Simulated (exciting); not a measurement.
# Electron–core-hole interaction in the Zr L₃ spectrum of Li2ZrN2

Aim: the Zr L₃ absorption edge of Li2ZrN2 with the electron–hole interaction treated explicitly, and what each term of the kernel does.

Method: X-ray absorption, core-level Bethe-Salpeter equation, exchange and statically screened direct term, Tamm-Dancoff, all-electron LAPW+lo LDA, in exciting sodium.

## (1) Starting point

Symmetry: P-3m1, No. 164, trigonal system. The conventional cell has a = 3.278 Å, b = 3.278 Å, c = 5.434 Å, α = 90.00°, β = 90.00°, γ = 120.00°. Nearest to Zr lie 6 N at 2.25 Å. Nearest to N lie 4 Li at 2.08 to 2.14 Å and 3 Zr at 2.25 Å. Nearest to Li lie 4 N at 2.08 to 2.14 Å and 3 Li at 2.28 Å. Farther neighbours and most contacts between anions are not listed.

As a file:

```xyz
5
Lattice="3.2783 0.0000 0.0000 -1.6392 2.8391 0.0000 0.0000 0.0000 5.4338" Properties=species:S:1:pos:R:3 pbc="T T T"
Zr    0.0000    0.0000    0.0000
N     0.0000    1.8927    1.2123
N     1.6392    0.9464    4.2215
Li    0.0000    1.8927    3.3495
Li    1.6392    0.9464    2.0843
```

Differences between curves are given as r.m.s. difference over r.m.s. height.

## (2) The self-consistent potential

The species files are the program's own, with muffin-tin radii set in the input.

File input.xml:

```
<input>
  <title>Li2ZrN2</title>
  <structure speciespath="." autormt="false" epslat="1.0e-5">
    <crystal>
      <basevect>6.1951013807 0.0000000000 0.0000000000</basevect>
      <basevect>-3.0975506904 5.3651151748 0.0000000000</basevect>
      <basevect>0.0000000000 0.0000000000 10.2684147712</basevect>
    </crystal>
    <species speciesfile="Zr.xml" rmt="2.240">
      <atom coord="0.0000000000 0.0000000000 0.0000000000"/>
    </species>
    <species speciesfile="N.xml" rmt="1.880">
      <atom coord="0.3333333333 0.6666666667 0.2231047700"/>
      <atom coord="0.6666666667 0.3333333333 0.7768952300"/>
    </species>
    <species speciesfile="Li.xml" rmt="1.940">
      <atom coord="0.3333333333 0.6666666667 0.6164267200"/>
      <atom coord="0.6666666667 0.3333333333 0.3835732800"/>
    </species>
  </structure>
  <groundstate do="fromscratch" xctype="LDA_PW" ngridk="5 5 3" rgkmax="7" gmaxvr="14" nempty="8" swidth="0.001" maxscl="100" epsengy="1e-5"/>
</input>
```

Command:

```sh
$ OMP_NUM_THREADS=1 mpirun -n 2 exciting
```

Log:

```text
EXCITING SODIUM started
********************************************************************************
* Ground-state run starting from atomic densities                              *
********************************************************************************
+ Starting initialization                                                      +
 Lattice vectors (cartesian) :
      6.1951013807      0.0000000000      0.0000000000
     -3.0975506904      5.3651151748      0.0000000000
      0.0000000000      0.0000000000     10.2684147712
 Reciprocal lattice vectors (cartesian) :
      1.0142183188      0.5855592194     -0.0000000000
      0.0000000000      1.1711184387      0.0000000000
      0.0000000000     -0.0000000000      0.6118943817
 Unit cell volume                           :     341.2957420904
 Brillouin zone volume                      :       0.7267896515
 Species :    1 (Zr)
     parameters loaded from                 :    Zr.xml
     name                                   :    zirconium
     nuclear charge                         :     -40.00000000
     electronic charge                      :      40.00000000
     atomic mass                            :  166291.17910000
     muffin-tin radius                      :       2.24000000
     # of radial points in muffin-tin       :     400
     atomic positions (lattice) :
       1 :   0.00000000  0.00000000  0.00000000
 Species :    2 (N)
     parameters loaded from                 :    N.xml
     name                                   :    nitrogen
     nuclear charge                         :      -7.00000000
     electronic charge                      :       7.00000000
     atomic mass                            :   25532.72506000
     muffin-tin radius                      :       1.88000000
     # of radial points in muffin-tin       :     250
     atomic positions (lattice) :
       1 :   0.33333333  0.66666667  0.22310477
       2 :   0.66666667  0.33333333  0.77689523
 Species :    3 (Li)
     parameters loaded from                 :    Li.xml
     name                                   :    lithium
     nuclear charge                         :      -3.00000000
     electronic charge                      :       3.00000000
     atomic mass                            :   12652.66897000
     muffin-tin radius                      :       1.94000000
     # of radial points in muffin-tin       :     250
     atomic positions (lattice) :
       1 :   0.33333333  0.66666667  0.61642672
       2 :   0.66666667  0.33333333  0.38357328
 Total number of atoms per unit cell        :       5
 Spin treatment                             :    spin-unpolarised
 Number of Bravais lattice symmetries       :      24
 Number of crystal symmetries               :      12
 k-point grid                               :       5    5    3
 Total number of k-points                   :      12
 k-point set is reduced with crystal symmetries
 R^MT_min * |G+k|_max (rgkmax)              :       7.00000000
 Species with R^MT_min                      :       2 (N)
 Maximum |G+k| for APW functions            :       3.72340426
 Maximum |G| for potential and density      :      14.00000000
 G-vector grid sizes                        :      30    30    48
 Total number of G-vectors                  :   15831
 Maximum angular momentum used for
     APW functions                          :       8
     computing H and O matrix elements      :       8
     potential and density                  :       8
     inner part of muffin-tin               :       2
 Total nuclear charge                       :     -60.00000000
 Total electronic charge                    :      60.00000000
 Total core charge                          :      32.00000000
 Total valence charge                       :      28.00000000
 Number of empty states                     :       8
 Total number of valence states             :      23
 Maximum Hamiltonian size                   :     338
 Maximum number of plane-waves              :     313
 Total number of local-orbitals             :      25
 Exchange-correlation type                  :       3
     Perdew-Wang, Phys. Rev. B 45, 13244 (1992)
 Smearing scheme                            :    Gaussian
 Smearing width                             :       0.00100000
 Using multisecant Broyden potential mixing
+ Ending initialization                                                        +
********************************************************************************
* Groundstate module started                                                   *
********************************************************************************
 Output level for this task is set to normal
+ Self-consistent loop started                                                 +
 Density and potential initialised from atomic data
+ SCF iteration number :    1                                                  +
 Total energy                               :     -3710.23199424
 _______________________________________________________________
 Fermi energy                               :         0.21198663
 Kinetic energy                             :      3845.09746018
 Coulomb energy                             :     -7427.93832563
 Exchange energy                            :      -122.36252681
 Correlation energy                         :        -5.02860197
 DOS at Fermi energy (states/Ha/cell)       :         0.00000000
 Electron charges :
     core                                   :        32.00000000
     core leakage                           :         0.00003925
     valence                                :        28.00000000
     interstitial                           :         3.90355332
     charge in muffin-tin spheres :
                  atom     1    Zr          :        36.42487760
                  atom     2     N          :         7.52689239
                  atom     3     N          :         7.52689239
                  atom     4    Li          :         2.30889216
                  atom     5    Li          :         2.30889216
     total charge in muffin-tins            :        56.09644668
     total charge                           :        60.00000000
 Estimated fundamental gap                  :         0.16645385
        valence-band maximum at    1      0.0000  0.0000  0.0000
     conduction-band minimum at    8      0.4000  0.0000  0.3333
[... further iterations ...]
| Convergence targets achieved. Performing final SCF iteration                 +
 Total energy                               :     -3719.15012362
 _______________________________________________________________
 Fermi energy                               :         0.25650193
 Kinetic energy                             :      3836.61638528
 Coulomb energy                             :     -7428.77096871
 Exchange energy                            :      -121.98772238
 Correlation energy                         :        -5.00781782
 DOS at Fermi energy (states/Ha/cell)       :         0.00000000
 Electron charges :
     core                                   :        32.00000000
     core leakage                           :         0.00003733
     valence                                :        28.00000000
     interstitial                           :         4.64051724
     charge in muffin-tin spheres :
                  atom     1    Zr          :        37.06368218
                  atom     2     N          :         6.76095666
                  atom     3     N          :         6.76095666
                  atom     4    Li          :         2.38694364
                  atom     5    Li          :         2.38694364
     total charge in muffin-tins            :        55.35948276
     total charge                           :        60.00000000
 Estimated fundamental gap                  :         0.06554718
        valence-band maximum at    1      0.0000  0.0000  0.0000
     conduction-band minimum at    9      0.6000  0.0000  0.3333
+ Self-consistent loop stopped                                                 +
 STATE.OUT is written
********************************************************************************
* Groundstate module stopped                                                   *
********************************************************************************
 Total time spent (seconds)                 :        29.67
- CAUTION! Warnings have been written in file WARNING.OUT !                    -
| EXCITING SODIUM stopped                                                      =
```

Wall time 32 s (2 MPI ranks of Arm Neoverse V1, shared host).

The warnings file holds hints only, no warning.

The mesh shows a gap of 1.78 eV. Core levels (Dirac, from the valence top):

| atom | level | energy (eV) |
| --- | --- | --- |
| Zr | 2s1/2 | -2458.6 |
| Zr | 2p1/2 | -2251.7 |
| Zr | 2p3/2 | -2166.0 |
| Zr | 3s1/2 | -396.6 |
| Zr | 3p1/2 | -319.6 |
| Zr | 3p3/2 | -305.9 |
| Zr | 3d3/2 | -169.5 |
| Zr | 3d5/2 | -167.0 |
| N | 1s1/2 | -371.4 |

## (3) A richer basis for the empty states

Each species file gets more local orbitals, built from u and its energy derivative at 0.15 Ha and u at 0.9 Ha.

input.xml is that of step 2.

File SPECIES.xml, added lines:

```
<lo l="L">  <!-- L = 0, 1, 2 -->
  <wf matchingOrder="0" trialEnergy="0.1500" searchE="false"/>
  <wf matchingOrder="1" trialEnergy="0.1500" searchE="false"/>
  <wf matchingOrder="0" trialEnergy="0.9000" searchE="false"/>
</lo>
```

Command:

```sh
$ OMP_NUM_THREADS=1 mpirun -n 2 exciting
```

Log:

```text
EXCITING SODIUM started
********************************************************************************
* Ground-state run starting from atomic densities                              *
********************************************************************************
+ Starting initialization                                                      +
[... lattice and species ...]
 Spin treatment                             :    spin-unpolarised
 Number of Bravais lattice symmetries       :      24
[...]
+ Self-consistent loop stopped                                                 +
 STATE.OUT is written
********************************************************************************
* Groundstate module stopped                                                   *
********************************************************************************
 Total time spent (seconds)                 :        33.11
- CAUTION! Warnings have been written in file WARNING.OUT !                    -
| EXCITING SODIUM stopped                                                      =
[key lines of the parts left out:]
Total energy                               :     -3719.15170329
Fermi energy                               :         0.25684118
```

It took 34 s on 2 MPI ranks.

Against the first ground state the total energy moves by -9 meV an atom and the gap by 0.00 eV.

(Continued in part 2 of 3.)

[Banner, clock and machine lines of the logs are left out without a mark of their own.]

[Logs are printed without paths, hosts, clocks, repeated set-up lines and the standing remarks that a program may print on its own settings, such as how far it seeks lower states.]

[Hosts, paths, dates, database ids (printed as entryN), source tags and the programs' standing remarks are cut or masked in the printed files.]
